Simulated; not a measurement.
## BP (F-43m): C_P, q = 0

One charge state (0) of a substitutional impurity in BP (F-43m), run in a cell of 54 host atoms with 1 P taken out and 1 C put in.

Method: plane-wave PAW DFT, r2SCAN; relaxation and single points of a defect supercell.

**1. Starting point**

The cell holds 54 atoms: 27 B, 26 P and 1 C. Its edges and angles: a = 9.623 Å, b = 9.623 Å, c = 9.623 Å, α = 60.0°, β = 60.0°, γ = 60.0°. It derives from BP (space group F-43m). Nearest the centre at fractional (0.250, 0.583, 0.583): C10 at 0.00 Å, B35 at 1.96 Å, B29 at 1.96 Å, B17 at 1.96 Å, B33 at 1.96 Å, P28 at 3.21 Å, P14 at 3.21 Å, P6 at 3.21 Å.

Structure file:

```xyz
54
Lattice="0.0000 6.8046 6.8046 6.8046 0.0000 6.8046 6.8046 6.8046 0.0000" Properties=species:S:1:pos:R:3 pbc="T T T"
B     0.0000    0.0000    0.0000
P     3.4023    3.4023    3.4023
B     2.2682    2.2682    0.0000
P     5.6705    5.6705    3.4023
B     4.5364    4.5364    0.0000
P     7.9386    7.9386    3.4023
B     2.2682    0.0000    2.2682
P     5.6705    3.4023    5.6705
B     4.5364    2.2682    2.2682
C     7.9386    5.6705    5.6705
B     6.8046    4.5364    2.2682
P    10.2068    7.9386    5.6705
B     4.5364    0.0000    4.5364
P     7.9386    3.4023    7.9386
B     6.8046    2.2682    4.5364
P    10.2068    5.6705    7.9386
B     9.0727    4.5364    4.5364
P    12.4750    7.9386    7.9386
B     0.0000    2.2682    2.2682
P     3.4023    5.6705    5.6705
B     2.2682    4.5364    2.2682
P     5.6705    7.9386    5.6705
B     4.5364    6.8046    2.2682
P     7.9386   10.2068    5.6705
B     2.2682    2.2682    4.5364
P     5.6705    5.6705    7.9386
B     4.5364    4.5364    4.5364
P     7.9386    7.9386    7.9386
B     6.8046    6.8046    4.5364
P    10.2068   10.2068    7.9386
B     4.5364    2.2682    6.8046
P     7.9386    5.6705   10.2068
B     6.8046    4.5364    6.8046
P    10.2068    7.9386   10.2068
B     9.0727    6.8046    6.8046
P    12.4750   10.2068   10.2068
B     0.0000    4.5364    4.5364
P     3.4023    7.9386    7.9386
B     2.2682    6.8046    4.5364
P     5.6705   10.2068    7.9386
B     4.5364    9.0727    4.5364
P     7.9386   12.4750    7.9386
B     2.2682    4.5364    6.8046
P     5.6705    7.9386   10.2068
B     4.5364    6.8046    6.8046
P     7.9386   10.2068   10.2068
B     6.8046    9.0727    6.8046
P    10.2068   12.4750   10.2068
B     4.5364    4.5364    9.0727
P     7.9386    7.9386   12.4750
B     6.8046    6.8046    9.0727
P    10.2068   10.2068   12.4750
B     9.0727    9.0727    9.0727
P    12.4750   12.4750   12.4750
```

Screening for the image-charge correction: ε∞ = 9.31, ε0 = 9.42, computed on the host (DFPT, PBEsol, on the r2SCAN cell), and a cell off the functional's own equilibrium shifts the ionic part.

The cell's shortest repeat is 9.6 Å.

The run is spin-polarised, with the moment locked to 1 μB.

**2. Relaxing the atoms, r2SCAN**

Each atom starts 0.05 Å or so off its site in a random direction: a symmetric start keeps its symmetry, and would miss off-centre moves and Jahn–Teller distortions. Forces are taken on a 2×2×2 shifted mesh. The electron count is odd, so at least one spin is unpaired; this run locks the moment at 1 μB.

The input, q0_M1.relax/input.yaml:

```yaml
crystal:
  lattice:
    - [0.0, 2.26818541, 2.26818541]
    - [2.26818541, 0.0, 2.26818541]
    - [2.26818541, 2.26818541, 0.0]
  atoms:
    - { symbol: B, position: [0.0, 0.0, 0.0] }
    - { symbol: P, position: [0.75, 0.75, 0.75] }
  supercell: [3, 3, 3]
  defects: [{ substitution: { at: 9, symbol: C } }]
basis:
  ecutwfc: 500
  xc_grid: 2
hamiltonian:
  xc: r2scan
  pseudopotentials: { kind: paw, paw: { folder: soft_1 } }
kpoints:
  mp_grid: { grid: [2, 2, 2], shift: [0.5, 0.5, 0.5] }
magnetization:
  spin_polarized: true
  initial_magnetization: 1
  spin_locking: { lock_magnetization: hard }
scf:
  occupations: { method: fixed }
  max_iter: 100
output:
  forces: true
  charged_corrections: { epsilon: 9.31, static_epsilon: 9.42 }
relax:
  f_tol: 0.02
  max_steps: 80
  random_displacement: { amplitude: 0.05, seed: 2479 }
checkpoint:
  write: "../q0_M1.relax.run"
  compress: false
  write_wavefunctions: true
  write_every: 100000
```

Launch:

```bash
> dft run input.yaml --threads 4 --pin off --max-ram 7536MiB --backend cpu --events-out ev --progress --plain --runs-dir out
```

Numbers of over 12 decimals in the logs are rounded to 6 here.

The program printed:

```text
[... repeated set-up lines and file paths are left out, and long positions are rounded to six places ...]
Warning: This run holds its total moment fixed (magnetization.spin_locking.lock_magnetization: hard) and mixes its density by anderson or broyden (scf.mixing.algorithm, typed or taken by auto). [...]
Engine: dft, aarch64-unknown-linux-gnu
Pseudopotentials: kind: paw
Pseudopotential: B, paw, valence charge 3, recommended cutoff 500 eV (meta_gga), soft_1/B.paw
Pseudopotential: P, paw, valence charge 5, recommended cutoff 500 eV (meta_gga), soft_1/P.paw
Pseudopotential: C, paw, valence charge 4, recommended cutoff 500 eV (meta_gga), soft_1/C.paw
Functional definition: r2SCAN
  parameter k0 = 0.174
  parameter k1 = 0.065
  parameter a1 = 4.9479
  exchange = r2scan_x(k0 = k0, k1 = k1, a1 = a1)
  correlation = r2scan_c
Crystal: 54 atoms, lattice volume = 630.129 Å³
Basis set: ecut = 500 eV, 16049 PW (Γ), exchange–correlation on 144×144×144 points (8 copies of the dense FFT grid, shifted against one another)
Bands: 162, of which v1, the nominal top of the filled ones, is band 108 counted from 1 (107 counted from 0)
Symmetry: 1 space group operations
k-points: 4 of 8 (time reversal used)
Non-local potential: B, projectors of the file, l = 0: 2, l = 1: 2, l = 2: 1
Non-local potential: P, projectors of the file, l = 0: 2, l = 1: 2, l = 2: 1
Non-local potential: C, projectors of the file, l = 0: 2, l = 1: 2, l = 2: 1
PAW form: soft (Blöchl's): semilocal exchange-correlation on the pseudo side does not see the compensation charge
PAW frozen core: B, regenerated for the run's functional (the file was generated under x = pbe(κ = 0.804, μ = 0.219515), c = pbe(β = 0.066725))
PAW frozen core: P, regenerated for the run's functional (the file was generated under x = pbe(κ = 0.804, μ = 0.219515), c = pbe(β = 0.066725))
PAW frozen core: C, regenerated for the run's functional (the file was generated under x = pbe(κ = 0.804, μ = 0.219515), c = pbe(β = 0.066725))
PAW one-centre angular grid: B, 302 points (default); XC on 223 of its mesh's 2233 points in the sphere
PAW one-centre angular grid: P, 302 points (default); XC on 160 Gauss nodes
PAW one-centre angular grid: C, 302 points (default); XC on 219 of its mesh's 2255 points in the sphere
Initial density: superposition of atomic densities (chi_scale 0.1, normalization cell, long waves kept (reshape's long-wave potential 0.13 eV rms))
Starting moments: Σ|m| = 1 μB on 54 of 54 sites
Initial wavefunctions: pseudopotential atomic-orbital guess
Functional: x = r2scan, c = r2scan; τ floored in thin density (d = 2e-4 eV/Å³)
SCF iter   1: F=—  HF=-24246.808182 eV  |F-HF|=—  |Δ(HF+E_count)|=         —  Δρ=4.21e-2 (↑4.21e-2 ↓4.13e-2)  dr2=4.63e1  dr2_τ=1.37e0  dr2_m=9.84e-3  M=1.000 μB ∫|m|=1.001 μB  β_m=1.20  ethr=3.10e-3  ⟨swp⟩=5.8  Hψ=4626  notcnv=0  defer=392
preconditioner: auto → Resta (q_TF=auto, 2.281 Å⁻¹)  ε∞=4.5  [insulator: Δε(μ)=0.077 eV  Ē_g=11.654 eV  n_scr=136 (ndim 8)  ℏωp=21.7 eV  f_vac=0.000  ε∞_Penn≈4.5]
spin=Collinear: Resta preconditioning applied to the charge; magnetization (m = ρ↑ − ρ↓) channel mixes plain (no charge-response kernel on spin).
SCF iter   2: F=—  HF=-24240.708268 eV  |F-HF|=—  |Δ(HF+E_count)|=    6.10e0  Δρ=2.90e-2 (↑2.90e-2 ↓2.89e-2)  dr2=2.11e1  dr2_τ=4.54e-2  dr2_m=4.24e-4  M=1.000 μB ∫|m|=1.080 μB  β_m=1.20  ethr=3.10e-3  ⟨swp⟩=2.0  Hψ=2110  notcnv=0  defer=405  κ⁻¹=1.0e0(r=1)
SCF iter   3: F=—  HF=-24237.724715 eV  |F-HF|=—  |Δ(HF+E_count)|=    2.98e0  Δρ=1.03e-2 (↑1.02e-2 ↓1.03e-2)  dr2=2.43e0  dr2_τ=9.44e-3  dr2_m=4.30e-4  M=1.000 μB ∫|m|=1.128 μB  β_m=1.20  ethr=3.10e-3  ⟨swp⟩=2.0  Hψ=1816  notcnv=0  defer=401  κ⁻¹=6.5e-2(r=2)
SCF iter   4: F=—  HF=-24237.647037 eV  |F-HF|=—  |Δ(HF+E_count)|=   7.77e-2  Δρ=4.97e-3 (↑4.97e-3 ↓4.94e-3)  dr2=6.44e-1  dr2_τ=1.79e-3  dr2_m=4.39e-5  M=1.000 μB ∫|m|=1.095 μB  β_m=1.20  ethr=1.13e-3  ⟨swp⟩=3.0  Hψ=1578  notcnv=0  defer=420  κ⁻¹=7.0e-3(r=3)
SCF iter   5: F=—  HF=-24237.620885 eV  |F-HF|=—  |Δ(HF+E_count)|=   2.62e-2  Δρ=9.62e-4 (↑9.30e-4 ↓9.62e-4)  dr2=1.30e-2  dr2_τ=4.21e-4  dr2_m=1.30e-4  M=1.000 μB ∫|m|=1.067 μB  β_m=1.20  ethr=2.99e-4  ⟨swp⟩=3.0  Hψ=1794  notcnv=0  defer=420  κ⁻¹=8.5e-5(r=4)
SCF iter   6: F=—  HF=-24237.625435 eV  |F-HF|=—  |Δ(HF+E_count)|=   4.55e-3  Δρ=6.29e-4 (↑6.29e-4 ↓6.16e-4)  dr2=4.58e-3  dr2_τ=1.36e-4  dr2_m=8.75e-6  M=1.000 μB ∫|m|=1.085 μB  β_m=1.20  ethr=6.05e-6  ⟨swp⟩=2.6  Hψ=1592  notcnv=0  defer=420  κ⁻¹=5.8e-5(r=5)
SCF iter   7: F=—  HF=-24237.627996 eV  |F-HF|=—  |Δ(HF+E_count)|=   2.56e-3  Δρ=2.12e-4 (↑2.04e-4 ↓2.12e-4)  dr2=6.14e-4  dr2_τ=1.14e-5  dr2_m=1.67e-5  M=1.000 μB ∫|m|=1.089 μB  β_m=1.20  ethr=2.13e-6  ⟨swp⟩=3.0  Hψ=2172  notcnv=0  defer=420  κ⁻¹=1.0e-5(r=6)
SCF iter   8: F=—  HF=-24237.628375 eV  |F-HF|=—  |Δ(HF+E_count)|=   3.79e-4  Δρ=7.51e-5 (↑7.51e-5 ↓7.24e-5)  dr2=8.92e-5  dr2_τ=7.39e-7  dr2_m=1.06e-6  M=1.000 μB ∫|m|=1.083 μB  β_m=1.20  ethr=2.85e-7  ⟨swp⟩=2.0  Hψ=1629  notcnv=0  defer=420  κ⁻¹=4.0e-6(r=7)
SCF iter   9: F=—  HF=-24237.628423 eV  |F-HF|=—  |Δ(HF+E_count)|=   4.77e-5  Δρ=2.01e-5 (↑2.01e-5 ↓1.92e-5)  dr2=7.91e-6  dr2_τ=2.92e-7  dr2_m=3.00e-7  M=1.000 μB ∫|m|=1.082 μB  β_m=1.20  ethr=4.65e-9  ⟨swp⟩=3.0  Hψ=4379  notcnv=0  κ⁻¹=4.8e-7(r=8)
SCF iter  10: F=-24237.628417 eV  HF=-24237.628420 eV  |F-HF|=3.51e-6  |Δ(HF+E_count)|=   2.82e-6  Δρ=9.47e-6 (↑8.86e-6 ↓9.47e-6)  dr2=1.72e-6  dr2_τ=1.40e-7  dr2_m=1.98e-8  M=1.000 μB ∫|m|=1.082 μB  ethr=3.68e-9  ⟨swp⟩=4.0  Hψ=3108  notcnv=0
SCF 1 converged in 10 iterations: F = -24237.628417 eV  dr2 = 1.72e-6
  greatest PAW one-centre occupation: 0.766 electrons in one spin orbital (limit 2), on the P atom at site 35 (counted from 0), in its partial waves of l = 0
relax step   1: F+E_penalty+E_count = -24237.62841679 eV  Δ(F+E_penalty+E_count) = +0.000e0 eV  max|allowed force component| = 2.053e0 eV/Å  Δτ_max = 0.0000 Å  (10 SCF iters, dr2 threshold 1.00e-5 eV, accepted)
[... the SCF cycles and remarks between the steps are left out from here to the last step ...]
relax step   2: F+E_penalty+E_count = -24239.65334478 eV  Δ(F+E_penalty+E_count) = -2.025e0 eV  max|allowed force component| = 1.056e0 eV/Å  Δτ_max = 0.1752 Å  (8 SCF iters, dr2 threshold 1.00e-4 eV, accepted)
relax step   3: F+E_penalty+E_count = -24240.10799233 eV  Δ(F+E_penalty+E_count) = -4.546e-1 eV  max|allowed force component| = 2.139e-1 eV/Å  Δτ_max = 0.0987 Å  (7 SCF iters, dr2 threshold 6.97e-5 eV, accepted)
[...]
relax step   8: F+E_penalty+E_count = -24240.11442826 eV  Δ(F+E_penalty+E_count) = -2.839e-6 eV  max|allowed force component| = 2.287e-3 eV/Å  Δτ_max = 0.0002 Å  (5 SCF iters, accepted)
relax step   9: F+E_penalty+E_count = -24240.11443590 eV  Δ(F+E_penalty+E_count) = -7.640e-6 eV  max|allowed force component| = 5.117e-3 eV/Å  Δτ_max = 0.0007 Å  (7 SCF iters, accepted)
SCF iter   1: F=—  HF=-24240.114630 eV  |F-HF|=—  |Δ(HF+E_count)|=         —  Δρ=1.00e-4 (↑3.33e-5 ↓1.00e-4)  dr2=8.03e-5  dr2_τ=6.29e-6  dr2_m=8.93e-6  M=1.000 μB ∫|m|=1.074 μB  β_m=1.20  ethr=3.80e-7  ⟨swp⟩=4.0  Hψ=2572  notcnv=0  defer=420
SCF iter   2: F=—  HF=-24240.114453 eV  |F-HF|=—  |Δ(HF+E_count)|=   1.77e-4  Δρ=6.51e-5 (↑4.47e-5 ↓6.51e-5)  dr2=5.82e-5  dr2_τ=9.60e-8  dr2_m=7.99e-7  M=1.000 μB ∫|m|=1.074 μB  β_m=1.20  ethr=3.73e-8  ⟨swp⟩=2.0  Hψ=2043  notcnv=0  defer=372  κ⁻¹=1.0e0(r=1)
SCF iter   3: F=—  HF=-24240.114444 eV  |F-HF|=—  |Δ(HF+E_count)|=   9.00e-6  Δρ=3.31e-5 (↑3.31e-5 ↓2.54e-5)  dr2=1.57e-5  dr2_τ=3.20e-8  dr2_m=9.66e-8  M=1.000 μB ∫|m|=1.074 μB  β_m=1.20  ethr=2.71e-8  ⟨swp⟩=2.0  Hψ=1685  notcnv=0  defer=372  κ⁻¹=2.8e-1(r=2)
SCF iter   4: F=—  HF=-24240.114441 eV  |F-HF|=—  |Δ(HF+E_count)|=   3.13e-6  Δρ=8.66e-6 (↑8.66e-6 ↓5.66e-6)  dr2=3.52e-7  dr2_τ=4.34e-9  dr2_m=2.10e-7  M=1.000 μB ∫|m|=1.074 μB  β_m=1.20  ethr=7.31e-9  ⟨swp⟩=2.0  Hψ=1648  notcnv=0  defer=372  κ⁻¹=1.3e-2(r=3)
SCF iter   5: F=—  HF=-24240.114442 eV  |F-HF|=—  |Δ(HF+E_count)|=   1.14e-6  Δρ=2.84e-6 (↑2.67e-6 ↓2.84e-6)  dr2=1.24e-7  dr2_τ=2.94e-10  dr2_m=1.13e-9  M=1.000 μB ∫|m|=1.074 μB  β_m=1.20  ethr=4.65e-11  ⟨swp⟩=5.6  Hψ=4571  notcnv=0  κ⁻¹=9.2e-4(r=4)
SCF iter   6: F=—  HF=-24240.114442 eV  |F-HF|=—  |Δ(HF+E_count)|=   3.04e-8  Δρ=1.22e-6 (↑1.20e-6 ↓1.22e-6)  dr2=1.96e-8  dr2_τ=8.54e-11  dr2_m=5.25e-10  M=1.000 μB ∫|m|=1.074 μB  β_m=1.20  ethr=4.65e-11  ⟨swp⟩=4.0  Hψ=3324  notcnv=0  κ⁻¹=2.8e-4(r=5)
SCF iter   7: F=-24240.114442 eV  HF=-24240.114442 eV  |F-HF|=4.15e-10  |Δ(HF+E_count)|=   8.77e-9  Δρ=4.52e-7 (↑3.66e-7 ↓4.52e-7)  dr2=3.23e-9  dr2_τ=9.87e-12  dr2_m=6.20e-11  M=1.000 μB ∫|m|=1.074 μB  ethr=9.12e-12  ⟨swp⟩=3.0  Hψ=2551  notcnv=0
SCF 10 converged in 7 iterations: F = -24240.114442 eV  dr2 = 3.23e-9
relax step  10: F+E_penalty+E_count = -24240.11444183 eV  Δ(F+E_penalty+E_count) = -5.932e-6 eV  max|allowed force component| = 9.466e-3 eV/Å  Δτ_max = 0.0012 Å  (7 SCF iters, accepted)
NSCF: frozen V_eff on 4 k-points
the band table was solved once a step of the walk had ended and its energy, with any forces and stress, was formed, with the checks that follow a solve (7918 applications of the Hamiltonian). They found nothing against the state; [...]
iter 1 solved again at ethr=1.49e-12 eV; its pass at ethr=3.10e-3 eV (dr2=3.21e-9 eV) is discarded
SCF iter   1: F=—  HF=-24240.114442 eV  |F-HF|=—  |Δ(HF+E_count)|=         —  Δρ=4.51e-7 (↑3.64e-7 ↓4.51e-7)  dr2=3.22e-9  dr2_τ=1.00e-11  dr2_m=6.10e-11  M=1.000 μB ∫|m|=1.074 μB  β_m=1.20  ethr=1.49e-12  ⟨swp⟩=2.0  Hψ=4477  notcnv=0
SCF iter   2: F=-24240.114442 eV  HF=-24240.114442 eV  |F-HF|=3.89e-10  |Δ(HF+E_count)|=  6.80e-10  Δρ=3.24e-7 (↑2.90e-7 ↓3.24e-7)  dr2=1.69e-9  dr2_τ=3.76e-12  dr2_m=6.50e-12  M=1.000 μB ∫|m|=1.074 μB  ethr=1.49e-12  ⟨swp⟩=2.0  Hψ=2083  notcnv=0
SCF 11 converged in 2 iterations: F = -24240.114442 eV  dr2 = 1.69e-9
NSCF: frozen V_eff on 4 k-points
the band table was solved once a step of the walk had ended and its energy, with any forces and stress, was formed, with the checks that follow a solve (4905 applications of the Hamiltonian). They found nothing against the state; [...]
SCF converged after 2 iterations
Stability not checked: this state was not tested for a lower state beside it, because the mixer in use, unlike msr1, does not test its closes by its own steps (another_mixer; see scf.mixing.algorithm and scf.lower_state_search)
Magnetization: 1.0000 μB (108.0000 up, 107.0000 down)
Absolute magnetization: 1.0753 μB (∫|ρ↑−ρ↓|, with the PAW one-centre terms)
Spin contamination: 0.0005 ħ² per cell (⟨S²⟩ above its minimum at these occupations)
Per-site moments (μB) at R_I (Å): [(0.00991367, 0.809014), (0.010184, 0.805942), (0.014474, 0.809070), [... 51 left out ...]
Free energy (F): -24240.114442 eV
Harris-Foulkes:  -24240.114442 eV  (|F-HF|=3.89e-10)
Internal energy: -24240.114442 eV  (E = F + TS)
E sigma→0 (E₀):  -24240.114442 eV
Fermi energy:    8.933177 (↑ 8.905446, ↓ 8.933177) eV
--- Per-component energies (eV) ---
  E_band       = 479.515625
  E_kinetic    = 3246.702422
  E_local      = -1695.453276  (includes V_loc(G=0)·N_el)
  E_nonlocal   = 1040.673784
  E_hartree    = 477.877194
  E_xc         = -2708.614691
  E_vxc        = -2926.775349  (∫ρ·V_xc dr)
  E_paw        = -16965.922873  (= ΣΔE_a)
  E_vpaw       = -274.783878  (= ΣTr[D̂ρ^β])
  E_aug_tail   = 0.000008  (compensation charges beyond the density's cutoff)
  E_vtau       = 133.397523  (kinetic-family band-sum trace: ∫τ·v_τ [+ j·A + Jᵃ·Aᵃ] dr)
  E_ewald      = -7632.492397
  E_core_change = -2.884612  (= ΣΔE_core)
  E_smearing   = -0.000000  (= −TS)
  E_closure    = 0.000000  (closes the sum)
  Σ components = -24240.114442   (vs F -24240.114442, Δ=0.00e0)
--- Forces (eV/Å), atoms counted from 1 ---
  atom   1  B     -0.00080463    -0.00044824     0.00040600
  atom   2  P     -0.00156533     0.00229976    -0.00067368
  [... 5 atoms left out ...]
  atom   8  P      0.00577420     0.00336666     0.00016764
  [... 1 atom left out ...]
  atom  10  C      0.00632183    -0.00019291    -0.00947206
  [... 3 atoms left out ...]
  atom  14  P      0.00015563     0.00131614    -0.00088439
  [... 1 atom left out ...]
  atom  16  P      0.00212556    -0.00208815    -0.00082157
  atom  17  B     -0.00771103     0.00259606     0.00638465
  [... 4 atoms left out ...]
  atom  22  P      0.00093317     0.00199085    -0.00009434
  [... 3 atoms left out ...]
  atom  26  P      0.00128323     0.00052636    -0.00559679
  [... 2 atoms left out ...]
  atom  29  B     -0.00155281    -0.00062171     0.00291845
  [... 3 atoms left out ...]
  atom  33  B     -0.00650720    -0.00658866     0.00683784
  [... 1 atom left out ...]
  atom  35  B     -0.00289230     0.00141363     0.00442821
  [... 19 atoms left out ...]
  max |Σ_I F_I| component: 3.24e-3 eV/Å
--- Band table (eV; the first three rows and the last of 8) ---
  k-point 0 ↑: bands = ["-7.0509", "-6.0229", "-5.3812", "-5.3691", [... 154 left out ...] "15.0460", "15.5477", "15.5536", "15.6377"]
  k-point 1 ↑: bands = ["-6.7070", "-6.3574", "-6.0160", "-5.6824", [... 154 left out ...] "15.3902", "15.5523", "15.5590", "15.6280"]
  [... further k-points left out ...]
--- Relaxed structure (10 steps of the walk, 10 accepted, 0 SCFs on fresh bases) ---
  F+E_penalty+E_count = -24240.11444183 eV   max|allowed force component| = 9.466e-3 eV/Å
  atoms:
    - { symbol: B, position: [0.000474, -0.000617, 6.254011240037475e-5] }
    - { symbol: P, position: [0.250818, 0.249769, 0.250203] }
    [... 5 atoms left out ...]
    - { symbol: P, position: [0.250731, 0.582900, 0.254737] }
    [... 1 atom left out ...]
    - { symbol: C, position: [0.251736, 0.583283, 0.583433] }
    [... 3 atoms left out ...]
    - { symbol: P, position: [0.250783, 0.912396, 0.254421] }
    [... 1 atom left out ...]
    - { symbol: P, position: [0.250800, 0.912420, 0.583270] }
    - { symbol: B, position: [0.029721, 0.656089, 0.656936] }
    [... 4 atoms left out ...]
    - { symbol: P, position: [0.580245, 0.253860, 0.583422] }
    [... 3 atoms left out ...]
    - { symbol: P, position: [0.580319, 0.582968, 0.254294] }
    [... 2 atoms left out ...]
    - { symbol: B, position: [0.323342, 0.362582, 0.656969] }
    [... 3 atoms left out ...]
    - { symbol: B, position: [0.323383, 0.656126, 0.363489] }
    [... 1 atom left out ...]
    - { symbol: B, position: [0.323368, 0.656002, 0.656735] }
    [... 19 atoms left out ...]
```

Elapsed: 8.9 min, on 4 threads of Arm Neoverse V1, shared host; peak memory 3.5 GiB.

Step by step:

```tsv
step	energy less that of the first step (eV)	largest force component (eV/Å)
1	0.0000	2.0528
2	-2.0249	1.0562
3	-2.4796	0.2139
4	-2.4857	0.0330
5	-2.4860	0.0077
6	-2.4860	0.0021
7	-2.4860	0.0015
8	-2.4860	0.0023
9	-2.4860	0.0051
10	-2.4860	0.0095
```

The atoms that moved most (Å, from the sites as typed, ahead of the random displacement, the mean shift of all atoms taken out):

```tsv
atom	dx	dy	dz	length
B35	-0.138	-0.140	-0.141	0.242
B33	0.135	0.133	-0.140	0.236
B29	0.135	-0.139	0.130	0.233
B17	-0.136	0.131	0.129	0.229
P46	-0.002	0.033	0.033	0.047
P4	0.032	0.000	0.033	0.046
P8	0.031	0.032	0.001	0.045
P48	-0.028	0.004	0.032	0.042
```

The largest force component ends at 0.0095 eV/Å, within the tolerance of 0.02 eV/Å. The energy fell by 2.49 eV, counted from the randomly displaced start.

Neighbours of C10 at the end:

```tsv
atom	distance (Å)
B35	1.710
B33	1.728
B29	1.734
B17	1.744
P28	3.160
P16	3.162
P12	3.163
P26	3.165
P22	3.166
P14	3.167
P6	3.169
P8	3.170
P52	3.170
P4	3.171
P48	3.172
P46	3.174
```

[end of part 1 of 2]

[Logs are printed without paths, hosts, clocks, repeated set-up lines and the standing remarks that a program may print on its own settings, such as how far it seeks lower states.]

[Hosts, paths, dates, database ids (printed as entryN), source tags and the programs' standing remarks are cut or masked in the printed files.]

[A defect's name tells the site on which it was built; relaxed atoms can leave that site.]

[For some hosts the program warned that the k-mesh of the response run may be too coarse for force constants and the static dielectric constant; such warnings are not shown here.]
